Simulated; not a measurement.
# Li2O: optical spectrum from first principles

What colour and refractive index does Li2O have at this level of theory?

Main program and level: unnamed code; DFT, PBE, plane-wave PAW, default files, scalar-relativistic, independent-particle optical response without local fields.

Most raw output is cut from this account.

**1. Starting point**

Symmetry: Fm-3m, No. 225, cubic system. Conventional cell: a = 4.610 Å, b = 4.610 Å, c = 4.610 Å, α = 90.00°, β = 90.00°, γ = 90.00°. Nearest to O lie 8 Li at 2.00 Å. Li has 4 O at 2.00 Å nearest. Farther neighbours and most contacts between anions are not listed.

**2. Ground state and bands**

The self-consistent density comes first; it also tells whether there is a gap, which decides the occupations and the need for a Drude term.

This step: DFT, PBE, plane-wave PAW, default files, scalar-relativistic, ground state.

input.yaml

```yaml
crystal:
  lattice:
    - [0.0, 2.305, 2.305]
    - [2.305, 0.0, 2.305]
    - [2.305, 2.305, 0.0]
  atoms:
    - { symbol: O, position: [0.0, 0.0, 0.0] }
    - { symbol: Li, position: [0.75, 0.75, 0.75] }
    - { symbol: Li, position: [0.25, 0.25, 0.25] }
kpoints:
  mp_grid: { grid: [8, 8, 8] }
  band_path:
    path:
      - [[0.0, 0.0, 0.0], [0.5, 0.0, 0.5], [0.5, 0.25, 0.75], [0.375, 0.375, 0.75], [0.0, 0.0, 0.0], [0.5, 0.5, 0.5], [0.625, 0.25, 0.625], [0.5, 0.25, 0.75], [0.5, 0.5, 0.5], [0.375, 0.375, 0.75]]
      - [[0.625, 0.25, 0.625], [0.5, 0.0, 0.5]]
    npoints: 6
scf:
  occupations: { method: fermi_dirac, width: 0.05 }
  n_extra_bands: 7
hamiltonian:
  xc: pbe
  pseudopotentials: { kind: paw }
output:
  forces: true
  stress: true
  populations: true
  write_bands: true
  write_density: true
  write_potential: true
  elf: true
  volumetric_format: npy
```

Started as:

```sh
dft run input.yaml --threads 4 --pin off --max-ram 8192MiB --backend cpu --events-out ev --progress --plain --runs-dir out
```

Run time: 0.35 s. Hardware: 4 threads of Intel Xeon Platinum 8559C (Emerald Rapids), shared host; peak memory 0.35 GiB.

Numbers from this step:

| Item | Value |
| --- | --- |
| free energy | -979.8621 eV |
| Fermi energy | 5.504 eV |
| gap by band count | 5.004 eV |
| electrons | 12 |
| symmetry operations | 48 |
| pressure | 0.8488 GPa |
| gap on the k-mesh | 5.004 eV |
| volume | 24.49 Å³ |
| gap on the path | 5.004 eV |
| least direct gap on the path | 5.312 eV |

There is a gap, 5.00 eV on the path, so no carriers' term is needed. The cell is left with a pressure of 0.8 GPa, as it stands unrelaxed at this level.

Electronic bands along the path, in eV, zero at the Fermi level; v1 is the highest filled band, c1 the lowest empty one:

```csv
point,v3,v2,v1,c1,c2,c3,c4
Γ,-2.53,-2.53,-2.53,2.78,9.45,9.45,9.45
halfway,-3.60,-3.27,-3.27,3.61,10.09,10.09,11.09
X,-4.13,-3.92,-3.92,2.47,11.07,11.07,12.27
halfway,-4.16,-4.10,-3.95,3.38,9.62,11.24,12.08
W,-4.36,-4.03,-4.03,4.67,7.95,11.65,11.65
halfway,-4.48,-4.05,-3.79,4.34,8.49,11.26,11.82
K,-4.56,-4.05,-3.62,4.05,9.13,10.83,11.87
halfway,-4.25,-3.33,-2.76,4.59,8.64,10.25,11.38
Γ,-2.53,-2.53,-2.53,2.78,9.45,9.45,9.45
halfway,-4.09,-2.77,-2.77,4.20,9.25,9.93,9.93
L,-5.31,-2.98,-2.98,6.73,7.34,9.58,9.58
halfway,-5.08,-3.45,-3.23,5.58,7.88,10.20,10.82
U,-4.56,-4.05,-3.62,4.05,9.13,10.83,11.87
halfway,-4.48,-4.05,-3.79,4.34,8.49,11.26,11.82
W,-4.36,-4.03,-4.03,4.67,7.95,11.65,11.65
halfway,-5.00,-3.54,-3.34,5.46,7.78,10.59,10.95
L,-5.31,-2.98,-2.98,6.73,7.34,9.58,9.58
halfway,-5.08,-3.45,-3.23,5.58,7.88,10.20,10.82
K,-4.56,-4.05,-3.62,4.05,9.13,10.83,11.87
jump to U,-4.56,-4.05,-3.62,4.05,9.13,10.83,11.87
halfway,-4.14,-4.12,-3.84,2.95,10.42,10.99,12.17
X,-4.13,-3.92,-3.92,2.47,11.07,11.07,12.27
```

Electrostatic potential energy in the ac plane of a cell with a along [110], b along [-110] and c along [001] of the cube at fractional y = 0.000, with atoms of O and Li within 0.2 Å of it. With pseudopotentials it is smooth inside the atoms' cores, unlike the true potential.

Ten even steps from '0' (-36 eV) to '9' (7 eV), each cell a mean:
```
039989961039989961
689756897689756897
998412799998412799
998523799998523799
999877999999877999
999999999999999999
999989999999989999
999755899999755899
998412699998412699
998523799998523799
269877984269877984
028999950028999950
```

Valence density in the ac plane of a cell with a along [110], b along [-110] and c along [001] of the cube at fractional y = 0.000, with atoms of O and Li within 0.2 Å of it. It is the smooth field of the valence electrons, not physical close to the nuclei.

Ten even steps from '0' (0.0 e/Å³) to '9' (6.9 e/Å³), each cell a mean:
```
730000026730000026
210021001210021001
000296000000296000
000163000000163000
000000000000000000
000000000000000000
000000000000000000
000021000000021000
000296000000296000
000163000000163000
420000013420000013
941000027941000027
```

**3. Spectrum**

The spectrum is a sum over vertical transitions between filled and empty bands at the fixed density, so many empty bands are needed.

This step: DFT, PBE, plane-wave PAW, default files, scalar-relativistic, independent-particle optical response without local fields.

input.yaml, the sections that differ from step 2:

```yaml
kpoints:
  mp_grid: { grid: [8, 8, 8] }
scf:
  occupations: { method: fixed }
output:
  optics:
    e_range: [0, 22]
    de: 0.05
    sigma: 0.2
    nscf_kmesh: { grid: [12, 12, 12] }
    bands: { spectra_wanted_up_to: 22 }
# crystal, hamiltonian: as in step 2
```

Run time: 1.7 s. Hardware: 4 threads; peak memory 0.55 GiB; 5.6 s of CPU time.

This step gave:

- electronic dielectric constant ε∞, mean over x, y and z (by symmetry where fewer were run): 2.986
- absorption onset, first axis (α over 10⁴ cm⁻¹, or the direct gap if that lies higher): 5.312 eV
- main peak of Im epsilon, first axis: 7.011 eV
- centre of weight of the strongest loss peak in the window: 9.443 eV
- least direct gap on the mesh: 5.312 eV
- bands summed: 21
- spectra valid up to: 34.71 eV
- program's estimate of the k-sum error in Im epsilon: 0.22 %
- electrons in the f-sum: 7.193

Table of Im ε, any direction by photon energy; read off at these points:

```csv
photon energy (eV),"Im ε, any direction"
4.50,0
5.00,0.00313
5.50,0.463
6.00,0.932
6.50,2.32
7.00,5.03
7.50,4.30
8.00,3.85
8.50,4.16
9.00,2.45
9.50,0.389
10.00,0.110
10.50,0.528
11.00,2.68
11.50,2.54
12.00,2.60
12.50,2.92
12.85,4.43
13.00,4.29
13.50,3.35
14.00,2.65
14.50,1.85
15.00,1.39
15.50,1.17
16.00,1.04
16.50,0.831
17.00,0.887
17.50,1.00
18.00,0.890
18.50,0.798
19.00,0.730
19.50,0.684
20.00,0.556
20.50,0.431
21.00,0.336
21.50,0.254
22.00,0.246
```

Re ε, any direction against photon energy:

```csv
photon energy (eV),"Re ε, any direction"
0,2.99
1,3.01
2,3.09
3,3.23
4,3.51
5,4.14
6,5.14
7,4.35
8,1.89
9,-0.496
10,1.73
11,3.11
12,2.21
13,0.912
14,-0.502
15,-0.387
16,-0.0195
17,0.394
18,0.246
19,0.269
20,0.229
21,0.367
22,0.587
```

Table of refractive index n and extinction k by photon energy:

```csv
photon energy (eV),n,k
0,1.73,0
1,1.73,0
2,1.76,0
3,1.80,0
4,1.87,0
5,2.03,7.7e-4
6,2.28,0.205
7,2.35,1.07
8,1.76,1.10
9,1.00,1.22
10,1.31,0.0418
11,1.90,0.705
12,1.68,0.774
13,1.63,1.32
14,1.05,1.26
15,0.727,0.957
16,0.714,0.728
17,0.826,0.537
18,0.764,0.582
19,0.724,0.505
20,0.644,0.432
21,0.657,0.255
22,0.782,0.157
```

Values under 1 per cm are given as 1. Table of absorption coefficient, any direction by photon energy:

```csv
photon energy (eV),"absorption coefficient, any direction (1/cm)"
0.00,1
1.00,1
2.00,1
3.00,1
4.00,1
5.00,390
6.00,1.2e5
7.00,7.6e5
8.00,8.9e5
9.00,1.1e6
10.00,42378
11.00,7.9e5
12.00,9.4e5
13.00,1.7e6
14.00,1.8e6
15.00,1.5e6
16.00,1.2e6
17.00,9.3e5
18.00,1.1e6
19.00,9.7e5
20.00,8.8e5
21.00,5.4e5
22.00,3.5e5
```

Table of reflectivity at normal incidence, any direction by photon energy; read off at these points:

photon energy (eV), reflectivity at normal incidence, any direction (%) and a bar:
```
      0.0        7.1 ######
      1.0        7.2 ######
      2.0        7.5 ######
      3.0        8.1 #######
      4.0        9.2 ########
      5.0       11.6 ###########
      6.0       15.5 ###############
      7.0       24.0 ########################
      8.0       20.1 ####################
      9.0       27.2 ############################
      9.2       28.6 #############################
     10.0        1.9 
     11.0       14.7 ##############
     12.0       13.6 #############
     13.0       24.7 #########################
     14.0       27.6 ############################
     14.3       29.1 ##############################
     15.0       25.4 ##########################
     16.0       17.6 #################
     17.0        8.8 ########
     17.7       11.6 ###########
     18.0       11.4 ###########
     19.0       10.3 #########
     20.0       10.8 ##########
     21.0        6.5 #####
     22.0        2.3
```

Optical constants at common wavelengths, from n + ik = √ε:

```csv
wavelength (nm),n,k,R (%),1/α
1550,1.73,0.000,7.2,over 1 mm
1064,1.74,0.000,7.3,over 1 mm
800,1.74,0.000,7.4,over 1 mm
405,1.80,0.000,8.2,over 1 mm
365,1.82,0.000,8.5,over 1 mm
248,2.03,0.001,11.6,26 µm
193,2.52,0.374,19.5,41 nm
```

Rows near the edge hang on the gap, which this functional as a rule makes too small, and phonon-assisted absorption is left out.

A film 1 µm thick would pass 86 % of daylight and look colourless in transmission (x = 0.313, y = 0.330).

The f-sum over the summed bands holds 7.2 of the cell's 12 electrons outside the frozen cores, 6 of which lie in bands more than 12 eV below the Fermi level, whose transitions come at higher energies. Up to 22 eV the strength has a mean oscillator energy of 10.9 eV, well above the main peak, so higher transitions carry much of it.

**4. Static response with local fields**

Perturbation theory gives the static response with local fields and the functional's kernel, and it needs no empty bands.

This step: DFT, PBE, plane-wave PAW, default files, scalar-relativistic, static field response by perturbation theory with local fields.

input.yaml, the sections that differ from step 3:

```yaml
dielectric: {}
# crystal, kpoints, scf, hamiltonian: as in step 3
# output: removed
```

The job ended after 1.2 s (4 threads; peak memory 0.38 GiB).

Read-outs, printed or worked out from the files:

| Item | Value |
| --- | --- |
| electronic dielectric constant ε∞, mean over x, y and z (by symmetry where fewer were run) | 2.913 |

ε∞ with local fields:

```
2.91 0.00 0.00
0.00 2.91 0.00
0.00 0.00 2.91
```

Diagonal elements. Born, by row:

```csv
atom,Z*xx (e),Z*yy (e),Z*zz (e)
O1,-1.807,-1.807,-1.807
Li2,0.904,0.904,0.904
Li3,0.904,0.904,0.904
```

Mean Born charges are O -1.81 and Li +0.90, against formal valences of -2 and +1. They lie near the ionic values.

**5. Results**

| Property | Result |
| --- | --- |
| gap on the path | 5.00 eV |
| least direct gap on the path | 5.31 eV |
| electronic dielectric constant ε∞, mean over x, y and z (by symmetry where fewer were run) (independent particles) | 2.99 |
| absorption onset, first axis (α over 10⁴ cm⁻¹, or the direct gap if that lies higher) | 5.31 eV |
| main peak of Im epsilon, first axis | 7.01 eV |
| centre of weight of the strongest loss peak in the window, first axis | 9.44 eV |
| electronic dielectric constant ε∞, mean over x, y and z (by symmetry where fewer were run) (static response with local fields) | 2.91 |

What this shows: At this level (PBE, independent particles) Li2O has ε∞ = 2.99 (2.91 with local fields) and n = 1.73 at 1550 nm; absorption sets in near 5.3 eV, and Im ε peaks at 7.0 eV. The gap is indirect (5.00 eV), so absorption without phonons can begin only at the direct gap of 5.31 eV. Lines 0.2 eV wide carry a tail of absorption under the direct gap, past the threshold already at 5.22 eV. Absorption passes 10⁴ cm⁻¹ from the direct gap on, 5.31 eV, in the ultraviolet, so the visible is passed. The strongest loss structure up to 22 eV has its centre of weight at 9.4 eV; a free-electron gas of the 7.2 electrons in the f-sum would put its plasmon at 20.1 eV. The f-sum over the summed bands holds 7.2 of the cell's 12 electrons outside the frozen cores, 6 of which lie in bands more than 12 eV below the Fermi level, whose transitions come at higher energies. Up to 22 eV the strength has a mean oscillator energy of 10.9 eV, well above the main peak, so higher transitions carry much of it. A film 1 µm thick would pass 86 % of daylight and look colourless in transmission (x = 0.313, y = 0.330). With local fields and the functional's kernel the static response is 2.91 against 2.99 for independent particles (-2 %). In the base spectrum excitons and phonon-assisted transitions are missing, and so are local fields; PBE gaps are as a rule too small, which pulls the onset down and ε∞ up. In the base run ε includes the program's bounded estimate of what the bands above those summed add.

[Logs are printed without paths, hosts, clocks, repeated set-up lines and the standing remarks that a program may print on its own settings, such as how far it seeks lower states.]

[Hosts, paths, dates, database ids (printed as entryN), source tags and the programs' standing remarks are cut or masked in the printed files.]
